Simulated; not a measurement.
## InP under biaxial strain, [001] free

How do the gap, the valleys and the masses of InP change in a film strained to its substrate, grown along [001]? The cell was relaxed beforehand at this level; its volume lies 2.3 % over that of the starting entry.

Calculated with an electronic-structure code; DFT r2SCAN, spin-orbit coupling, plane waves, PAW; PAW set soft_1.

The database entry behind the starting cell differs from later determinations by our own check (0.1 to 0.3 % short, probably kX units), so it need not match the best structure at ambient conditions.

### 1. Starting point

The structure is cubic, space group F-43m (No. 216). The conventional cell has a = 5.906 Å, b = 5.906 Å, c = 5.906 Å, α = 90.00°, β = 90.00°, γ = 90.00°. Nearest to In lie 4 P at 2.56 Å. Nearest to P lie 4 In at 2.56 Å. Farther neighbours are not listed.

As a file:

```cif
data_structure
_symmetry_space_group_name_H-M 'F-43m'
_symmetry_Int_Tables_number 216
_cell_length_a 5.9058
_cell_length_b 5.9058
_cell_length_c 5.9058
_cell_angle_alpha 90.000
_cell_angle_beta 90.000
_cell_angle_gamma 90.000
_cell_volume 205.99
loop_
_atom_site_label
_atom_site_type_symbol
_atom_site_symmetry_multiplicity
_atom_site_Wyckoff_symbol
_atom_site_fract_x
_atom_site_fract_y
_atom_site_fract_z
_atom_site_occupancy
In1 In 4 a 0.00000 0.00000 0.00000 1
P1 P 4 c 0.25000 0.25000 0.25000 1
```

### 2. Tighter thresholds

The runs that follow take small differences, which need a base closer to rest than an ordinary relaxation gives.

The input, input.yaml:

```yaml
crystal:
  lattice:
    - [0.0, 2.9529188063, 2.9529188063]
    - [2.9529188063, 0.0, 2.9529188063]
    - [2.9529188063, 2.9529188063, 0.0]
  atoms:
    - { symbol: In, position: [0.0, 0.0, 0.0] }
    - { symbol: P, position: [0.75, 0.75, 0.75] }
kpoints:
  mp_grid: { grid: [6, 6, 6] }
hamiltonian:
  xc: r2scan
  pseudopotentials: { kind: paw_fr, paw: { folder: soft_1 } }
scf:
  occupations: { method: fixed }
output:
  forces: true
  stress: true
  eigenvalues: true
magnetization:
  noncollinear: true
  spin_orbit: true
relax:
  adjacent_minimum: "off"
  f_tol: 0.001
  max_steps: 60
  cell: { stress_tol: 0.01 }
```

Launch:

```console
$ dft run input.yaml --threads 4 --pin off --max-ram 16384MiB --backend cpu --events-out ev --progress --plain --runs-dir out
```

Numbers of over 12 decimals in the logs are rounded to 6 here.

Log:

```text
Engine: dft, aarch64-unknown-linux-gnu
Pseudopotentials: kind: paw_fr
Pseudopotential: In, paw, valence charge 13, recommended cutoff 500 eV (meta_gga), soft_1/In.paw
Pseudopotential: P, paw, valence charge 5, recommended cutoff 500 eV (meta_gga), soft_1/P.paw
Functional definition: r2SCAN
  parameter k0 = 0.174
  parameter k1 = 0.065
  parameter a1 = 4.9479
[...]
F+E_penalty+E_count = -6361.92528883 eV   max|allowed force component| = 8.731e-17 eV/Å   (the final SCF, on the basis selected at the relaxed cell)
  cell:  # Å, volume = 51.4865 Å³
    - [0, 2.952712, 2.952712]
    - [2.952712, 0, 2.952712]
    - [2.952712, 2.952712, 0]
  atoms:
    - { symbol: In, position: [0, 0, 0] }
    - { symbol: P, position: [0.750000, 0.750000, 0.750000] }
[key lines of the parts left out:]
SCF converged after 5 iterations
Magnetization: |M| = 0.0000 μB,  M = (+0.0000, +0.0000, +0.0000) μB
Free energy (F): -6361.925289 eV
Fermi energy:    6.599194 eV
P = ⅓ Tr σ = 0.0028 GPa (0.028 kbar)
```

Run time: 9.4 s. Hardware: 4 threads of Arm Neoverse V2, shared host; peak memory 0.66 GiB; 35 s of CPU time.

Little changed from the start: no atom moved by 0.005 Å and no cell edge by 0.1 %.

Numbers from this step:

- free energy: -6361.9253 eV
- pressure: 0.002806 GPa
- energy per atom: -3180.9626 eV
- volume per atom: 25.74 Å³/atom
- VBM k: 0, 0, 0
- CBM k: 0, 0, 0
- gap on the ground-state mesh: 1.001 eV
- direct gap on the ground-state mesh: 1.001 eV

### 3. Cell, strain +0 %

A single point: the atoms stay put, and the electrons are solved self-consistently.

The unstrained member of the series.

input.yaml, the sections that differ from step 2:

```yaml
crystal:
  lattice:
    - [0.0, 2.9527121658, 2.9527121658]
    - [2.9527121658, 0.0, 2.9527121658]
    - [2.9527121658, 2.9527121658, 0.0]
  atoms:
    - { symbol: In, position: [0.0, 0.0, 0.0] }
    - { symbol: P, position: [0.75, 0.75, 0.75] }
scf:
  occupations: { method: gaussian, width: 0.02 }
# kpoints, hamiltonian, output, magnetization: as in step 2
# relax: removed
```

Log:

```text
[...]
Crystal: 2 atoms, lattice volume = 51.486 Å³
Basis set: ecut = 500 eV, 1291 PW (Γ), exchange–correlation on 128×128×128 points (64 copies of the dense FFT grid, shifted against one another)
Bands: 26, of which v1, the nominal top of the filled ones, is band 18 counted from 1 (17 counted from 0)
[...]
k-point 0: bands = [... 14 lower, 6.5992, 6.5992, 6.5992, 6.5992, 7.5999, 7.5999, 10.6872, 10.6872, ... 4 higher]
  k-point 1: bands = [... 14 lower, 6.2255, 6.2255, 6.2982, 6.3109, 8.6639, 8.6639, 11.1936, 11.1936, ... 4 higher]
  k-point 2: bands = [... 14 lower, 5.7391, 5.7391, 5.8332, 5.8443, 8.5249, 8.5249, 11.6633, 11.6633, ... 4 higher]
  k-point 15: bands = [... 14 lower, 3.6741, 3.7485, 3.8039, 3.8483, 10.1021, 10.1601, 10.4784, 10.4895, ... 4 higher]
[key lines of the parts left out:]
SCF converged after 7 iterations
Magnetization: |M| = 0.0000 μB,  M = (+0.0000, +0.0000, +0.0000) μB
Free energy (F): -6361.925289 eV
Fermi energy:    7.099686 eV
P = ⅓ Tr σ = 0.0028 GPa (0.028 kbar)
```

Elapsed: 3.3 s, on 4 threads; peak memory 0.65 GiB; 12 s of CPU time.

The pressure is 0.00 GPa.

The run ends at a pressure of 0.00 GPa.

### 4. Band edges, strain +0 %

The curvature is taken from levels at small steps around each extremum, in 13 directions and at two step lengths.

input.yaml, the sections that differ from step 3:

```yaml
scf:
  occupations: { method: gaussian, width: 0.01 }
  n_extra_bands: 16
output:
  eigenvalues: true
  eigenstates:
    kpoints:
      - [0.0, 0.0, 0.0]
      - [0.0, 0.00375951, 0.00375951]
      - [0.00375951, 0.0, 0.00375951]
      - [0.00375951, 0.00375951, 0.0]
      - [0.002658375, 0.002658375, 0.00531675]
      - [-0.002658375, 0.002658375, 0.0]
      - [0.002658375, 0.00531675, 0.002658375]
      - [-0.002658375, 0.0, 0.002658375]
      [... 151 more points cut here ...]
checkpoint:
  read: start.run
  write: ck
  compress: false
  write_wavefunctions: false
  write_every: 100000
# crystal, kpoints, hamiltonian, magnetization: as in step 3
```

Log:

```text
[...]
Crystal: 2 atoms, lattice volume = 51.486 Å³
Basis set: ecut = 500 eV, 1291 PW (Γ), exchange–correlation on 128×128×128 points (64 copies of the dense FFT grid, shifted against one another)
Bands: 34, of which v1, the nominal top of the filled ones, is band 18 counted from 1 (17 counted from 0)
Symmetry: 24 space group operations + 24 with time reversal
[...]
k-point 0: bands = [... 14 lower, 6.5992, 6.5992, 6.5992, 6.5992, 7.6000, 7.6000, 10.6872, 10.6872, ... 12 higher]
  k-point 1: bands = [... 14 lower, 6.2255, 6.2255, 6.2982, 6.3109, 8.6639, 8.6639, 11.1936, 11.1936, ... 12 higher]
  k-point 2: bands = [... 14 lower, 5.7391, 5.7391, 5.8332, 5.8443, 8.5249, 8.5249, 11.6633, 11.6633, ... 12 higher]
  k-point 15: bands = [... 14 lower, 3.6741, 3.7485, 3.8040, 3.8483, 10.1021, 10.1601, 10.4784, 10.4896, ... 12 higher]
[key lines of the parts left out:]
SCF converged after 2 iterations
Magnetization: |M| = 0.0000 μB,  M = (+0.0000, +0.0000, +0.0000) μB
Free energy (F): -6361.925289 eV
Fermi energy:    7.099601 eV
```

It took 21 s on 4 threads; peak memory 0.77 GiB.

Principal masses from central differences at 0.008 and 0.03 1/Å; none where several bands meet, where no mass tensor could be fitted or where the gap at the point is too small for a parabola. Band extrema:

```tsv
band	point	k1	k2	k3	valleys in the zone	degeneracy	E - E_VBM (eV)	direct gap there (eV)	m1 (m_e)	m2 (m_e)	m3 (m_e)	DOS mass of one valley (m_e)	conductivity mass (m_e)	non-parabolicity (1/eV)
conduction	Γ	0	0	0	1	2	1.001	1.001	0.0734	0.0734	0.0734	0.0734	0.0734	1.1
conduction	L	0	0	-0.5	4	2	1.766	2.721	0.145	0.145	2.07	0.352	0.21	-
valence	Γ	0	0	0	1	4	0	1.001	-	-	-	-	-	-
```

The gap is 1.001 eV.

### 5. Cell, strain -0.5 %

The strain in the plane is imposed. The free axis is adjusted in a few runs until its stress vanishes, with the ions relaxed where symmetry leaves them free; the last run is shown.

The cell differs from the one that the last finished run ended in (c 4.176 → 4.155 Å, γ 60.0 → 59.7°; other edges change by under 0.2 %).

input.yaml, the sections that differ from step 4:

```yaml
crystal:
  lattice:
    - [0.0, 2.937948605, 2.9688076699]
    - [2.937948605, 0.0, 2.9688076699]
    - [2.937948605, 2.937948605, 0.0]
  atoms:
    - { symbol: In, position: [0.0, 0.0, 0.0] }
    - { symbol: P, position: [0.75, 0.75, 0.75] }
scf:
  occupations: { method: gaussian, width: 0.02 }
output:
  forces: true
  stress: true
  eigenvalues: true
# kpoints, hamiltonian, magnetization: as in step 4
# checkpoint: removed
```

Log:

```text
[...]
Crystal: 2 atoms, lattice volume = 51.251 Å³
Basis set: ecut = 500 eV, 1299 PW (Γ), exchange–correlation on 128×128×128 points (64 copies of the dense FFT grid, shifted against one another)
Bands: 26, of which v1, the nominal top of the filled ones, is band 18 counted from 1 (17 counted from 0)
Symmetry: 8 space group operations + 8 with time reversal
[...]
k-point 0: bands = [... 14 lower, 6.6472, 6.6472, 6.6732, 6.6732, 7.6835, 7.6835, 10.7449, 10.7449, ... 4 higher]
  k-point 1: bands = [... 14 lower, 6.2741, 6.2750, 6.3598, 6.3718, 8.7392, 8.7396, 11.2314, 11.2779, ... 4 higher]
  k-point 2: bands = [... 14 lower, 5.7815, 5.7822, 5.8948, 5.9052, 8.5934, 8.5948, 11.7176, 11.7224, ... 4 higher]
  k-point 29: bands = [... 14 lower, 4.2664, 4.2664, 4.3600, 4.3600, 8.6974, 8.6974, 9.2294, 9.2294, ... 4 higher]
[key lines of the parts left out:]
SCF converged after 7 iterations
Magnetization: |M| = 0.0000 μB,  M = (+0.0000, +0.0000, +0.0000) μB
Free energy (F): -6361.924523 eV
Fermi energy:    7.178392 eV
P = ⅓ Tr σ = 0.3184 GPa (3.184 kbar)
```

It took 4.5 s on 4 threads; peak memory 0.72 GiB; 16 s of CPU time.

With a free strain of +0.55 %, built into this cell, the stress on the free axis is gone.

### 6. Band edges, strain -0.5 %

input.yaml, the sections that differ from step 5:

```yaml
scf:
  occupations: { method: gaussian, width: 0.01 }
  n_extra_bands: 16
output:
  eigenvalues: true
  eigenstates:
    kpoints:
      - [0.0, 0.0, 0.0]
      - [0.0, 0.003740712, 0.003740712]
      - [0.003740712, 0.0, 0.003740712]
      - [0.003780003, 0.003780003, 0.0]
      - [0.002645083, 0.002645083, 0.005290166]
      - [-0.002645083, 0.002645083, 0.0]
      - [0.002672866, 0.005317949, 0.002645083]
      - [-0.002672866, -2.7783e-05, 0.002645083]
      [... 98 more points cut here ...]
checkpoint:
  read: start.run
  write: ck
  compress: false
  write_wavefunctions: false
  write_every: 100000
# crystal, kpoints, hamiltonian, magnetization: as in step 5
```

Log:

```text
[...]
Crystal: 2 atoms, lattice volume = 51.251 Å³
Basis set: ecut = 500 eV, 1299 PW (Γ), exchange–correlation on 128×128×128 points (64 copies of the dense FFT grid, shifted against one another)
Bands: 34, of which v1, the nominal top of the filled ones, is band 18 counted from 1 (17 counted from 0)
Symmetry: 8 space group operations + 8 with time reversal
[...]
k-point 0: bands = [... 14 lower, 6.6472, 6.6472, 6.6733, 6.6733, 7.6836, 7.6836, 10.7449, 10.7449, ... 12 higher]
  k-point 1: bands = [... 14 lower, 6.2741, 6.2750, 6.3598, 6.3718, 8.7392, 8.7396, 11.2314, 11.2779, ... 12 higher]
  k-point 2: bands = [... 14 lower, 5.7815, 5.7823, 5.8948, 5.9052, 8.5934, 8.5948, 11.7176, 11.7224, ... 12 higher]
  k-point 29: bands = [... 14 lower, 4.2664, 4.2664, 4.3601, 4.3601, 8.6974, 8.6974, 9.2294, 9.2294, ... 12 higher]
[key lines of the parts left out:]
SCF converged after 2 iterations
Magnetization: |M| = 0.0000 μB,  M = (+0.0000, +0.0000, +0.0000) μB
Free energy (F): -6361.924523 eV
Fermi energy:    7.178407 eV
```

The job ended after 17 s (4 threads; peak memory 0.72 GiB).

Principal masses from central differences at 0.008 and 0.03 1/Å; none where several bands meet, where no mass tensor could be fitted or where the gap at the point is too small for a parabola; none for the valence maximum, since another band lies close below it and the curvature changes within a few kT or between the two step lengths. Band extrema:

```tsv
band	point	k1	k2	k3	valleys in the zone	degeneracy	E - E_VBM (eV)	direct gap there (eV)	m1 (m_e)	m2 (m_e)	m3 (m_e)	DOS mass of one valley (m_e)	conductivity mass (m_e)	non-parabolicity (1/eV)
conduction	Γ	0	0	0	1	2	1.01	1.01	0.0744	0.0744	0.0762	0.075	0.075	1
valence	Γ	0	0	0	1	2	0	1.01	-	-	-	-	-	-
```

The gap is 1.010 eV, +10 meV against the first member of the series.

### 7. Cell, strain +0.5 %

The cell differs from the one that the last finished run ended in (c 4.155 → 4.197 Å, α 60.2 → 59.8°, β 60.2 → 59.8°, γ 59.7 → 60.3°; other edges change by under 0.2 %).

input.yaml, the sections that differ from step 6:

```yaml
crystal:
  lattice:
    - [0.0, 2.9674757267, 2.9366166617]
    - [2.9674757267, 0.0, 2.9366166617]
    - [2.9674757267, 2.9674757267, 0.0]
  atoms:
    - { symbol: In, position: [0.0, 0.0, 0.0] }
    - { symbol: P, position: [0.75, 0.75, 0.75] }
scf:
  occupations: { method: gaussian, width: 0.02 }
output:
  forces: true
  stress: true
  eigenvalues: true
# kpoints, hamiltonian, magnetization: as in step 6
# checkpoint: removed
```

Log:

```text
[...]
Crystal: 2 atoms, lattice volume = 51.719 Å³
Basis set: ecut = 500 eV, 1339 PW (Γ), exchange–correlation on 128×128×128 points (64 copies of the dense FFT grid, shifted against one another)
Bands: 26, of which v1, the nominal top of the filled ones, is band 18 counted from 1 (17 counted from 0)
Symmetry: 8 space group operations + 8 with time reversal
[...]
k-point 0: bands = [... 14 lower, 6.5270, 6.5270, 6.5641, 6.5641, 7.5170, 7.5170, 10.6317, 10.6317, ... 4 higher]
  k-point 1: bands = [... 14 lower, 6.1657, 6.1665, 6.2505, 6.2624, 8.5892, 8.5896, 11.1090, 11.1555, ... 4 higher]
  k-point 2: bands = [... 14 lower, 5.6795, 5.6805, 5.7916, 5.8018, 8.4541, 8.4554, 11.5995, 11.6034, ... 4 higher]
  k-point 29: bands = [... 14 lower, 4.1041, 4.1041, 4.1978, 4.1978, 8.5194, 8.5194, 8.9836, 8.9836, ... 4 higher]
[key lines of the parts left out:]
SCF converged after 7 iterations
Magnetization: |M| = 0.0000 μB,  M = (+0.0000, +0.0000, +0.0000) μB
Free energy (F): -6361.924547 eV
Fermi energy:    7.040538 eV
P = ⅓ Tr σ = -0.3062 GPa (-3.062 kbar)
```

The job ended after 4.4 s (4 threads; peak memory 0.71 GiB; 16 s of CPU time).

With a free strain of -0.55 %, built into this cell, the stress on the free axis is gone.

### 8. Band edges, strain +0.5 %

input.yaml, the sections that differ from step 7:

```yaml
scf:
  occupations: { method: gaussian, width: 0.01 }
  n_extra_bands: 16
output:
  eigenvalues: true
  eigenstates:
    kpoints:
      - [0.0, 0.0, 0.0]
      - [0.0, 0.003778307, 0.003778307]
      - [0.003778307, 0.0, 0.003778307]
      - [0.003739016, 0.003739016, 0.0]
      - [0.002671667, 0.002671667, 0.005343334]
      - [-0.002671667, 0.002671667, 0.0]
      - [0.002643884, 0.005315551, 0.002671667]
      - [-0.002643884, 2.7783e-05, 0.002671667]
      [... 98 more points cut here ...]
checkpoint:
  read: start.run
  write: ck
  compress: false
  write_wavefunctions: false
  write_every: 100000
# crystal, kpoints, hamiltonian, magnetization: as in step 7
```

Log:

```text
[...]
Crystal: 2 atoms, lattice volume = 51.719 Å³
Basis set: ecut = 500 eV, 1339 PW (Γ), exchange–correlation on 128×128×128 points (64 copies of the dense FFT grid, shifted against one another)
Bands: 34, of which v1, the nominal top of the filled ones, is band 18 counted from 1 (17 counted from 0)
Symmetry: 8 space group operations + 8 with time reversal
[...]
k-point 0: bands = [... 14 lower, 6.5270, 6.5270, 6.5641, 6.5641, 7.5170, 7.5170, 10.6317, 10.6317, ... 12 higher]
  k-point 1: bands = [... 14 lower, 6.1657, 6.1665, 6.2506, 6.2624, 8.5892, 8.5896, 11.1090, 11.1555, ... 12 higher]
  k-point 2: bands = [... 14 lower, 5.6795, 5.6805, 5.7916, 5.8018, 8.4541, 8.4554, 11.5995, 11.6034, ... 12 higher]
  k-point 29: bands = [... 14 lower, 4.1041, 4.1041, 4.1978, 4.1978, 8.5194, 8.5194, 8.9836, 8.9836, ... 12 higher]
[key lines of the parts left out:]
SCF converged after 2 iterations
Magnetization: |M| = 0.0000 μB,  M = (+0.0000, +0.0000, +0.0000) μB
Free energy (F): -6361.924547 eV
Fermi energy:    7.040549 eV
```

The job ended after 17 s (4 threads; peak memory 0.73 GiB; 65 s of CPU time).

Principal masses from central differences at 0.008 and 0.03 1/Å; none where several bands meet, where no mass tensor could be fitted or where the gap at the point is too small for a parabola; none for the valence maximum, since another band lies close below it and the curvature changes within a few kT or between the two step lengths. Band extrema:

```tsv
band	point	k1	k2	k3	valleys in the zone	degeneracy	E - E_VBM (eV)	direct gap there (eV)	m1 (m_e)	m2 (m_e)	m3 (m_e)	DOS mass of one valley (m_e)	conductivity mass (m_e)	non-parabolicity (1/eV)
conduction	Γ	0	0	0	1	2	0.9529	0.9529	0.0704	0.0723	0.0723	0.0717	0.0717	1.1
valence	Γ	0	0	0	1	2	0	0.9529	-	-	-	-	-	-
```

The gap is 0.953 eV, -48 meV against the first member of the series.

### 9. Cell, strain -1 %

The cell differs from the one that the last finished run ended in (c 4.197 → 4.134 Å, α 59.8 → 60.3°, β 59.8 → 60.3°, γ 60.3 → 59.3°; other edges change by under 0.2 %).

input.yaml, the sections that differ from step 8:

```yaml
crystal:
  lattice:
    - [0.0, 2.9231850442, 2.984903174]
    - [2.9231850442, 0.0, 2.984903174]
    - [2.9231850442, 2.9231850442, 0.0]
  atoms:
    - { symbol: In, position: [0.0, 0.0, 0.0] }
    - { symbol: P, position: [0.75, 0.75, 0.75] }
scf:
  occupations: { method: gaussian, width: 0.02 }
output:
  forces: true
  stress: true
  eigenvalues: true
# kpoints, hamiltonian, magnetization: as in step 8
# checkpoint: removed
```

Log:

```text
[...]
Crystal: 2 atoms, lattice volume = 51.012 Å³
Basis set: ecut = 500 eV, 1283 PW (Γ), exchange–correlation on 128×128×128 points (64 copies of the dense FFT grid, shifted against one another)
Bands: 26, of which v1, the nominal top of the filled ones, is band 18 counted from 1 (17 counted from 0)
Symmetry: 8 space group operations + 8 with time reversal
[...]
k-point 0: bands = [... 14 lower, 6.7102, 6.7102, 6.7492, 6.7492, 7.7678, 7.7678, 10.8047, 10.8047, ... 4 higher]
  k-point 1: bands = [... 14 lower, 6.3149, 6.3173, 6.4320, 6.4427, 8.8154, 8.8162, 11.2691, 11.3614, ... 4 higher]
  k-point 2: bands = [... 14 lower, 5.8123, 5.8142, 5.9708, 5.9800, 8.6607, 8.6635, 11.7675, 11.7773, ... 4 higher]
  k-point 29: bands = [... 14 lower, 4.3507, 4.3507, 4.4443, 4.4443, 8.7906, 8.7906, 9.3549, 9.3549, ... 4 higher]
[key lines of the parts left out:]
SCF converged after 7 iterations
Magnetization: |M| = 0.0000 μB,  M = (+0.0000, +0.0000, +0.0000) μB
Free energy (F): -6361.922203 eV
Fermi energy:    7.258486 eV
P = ⅓ Tr σ = 0.6407 GPa (6.407 kbar)
```

The job ended after 4.4 s (4 threads; peak memory 0.71 GiB; 16 s of CPU time).

With a free strain of +1.09 %, built into this cell, the stress on the free axis is gone.

(Continued in part 2 of 3.)

[Launcher and loader lines and one remark on files are left out of these logs.]

[Logs are printed without paths, hosts, clocks, repeated set-up lines and the standing remarks that a program may print on its own settings, such as how far it seeks lower states.]

[Hosts, paths, dates, database ids (printed as entryN), source tags and the programs' standing remarks are cut or masked in the printed files.]
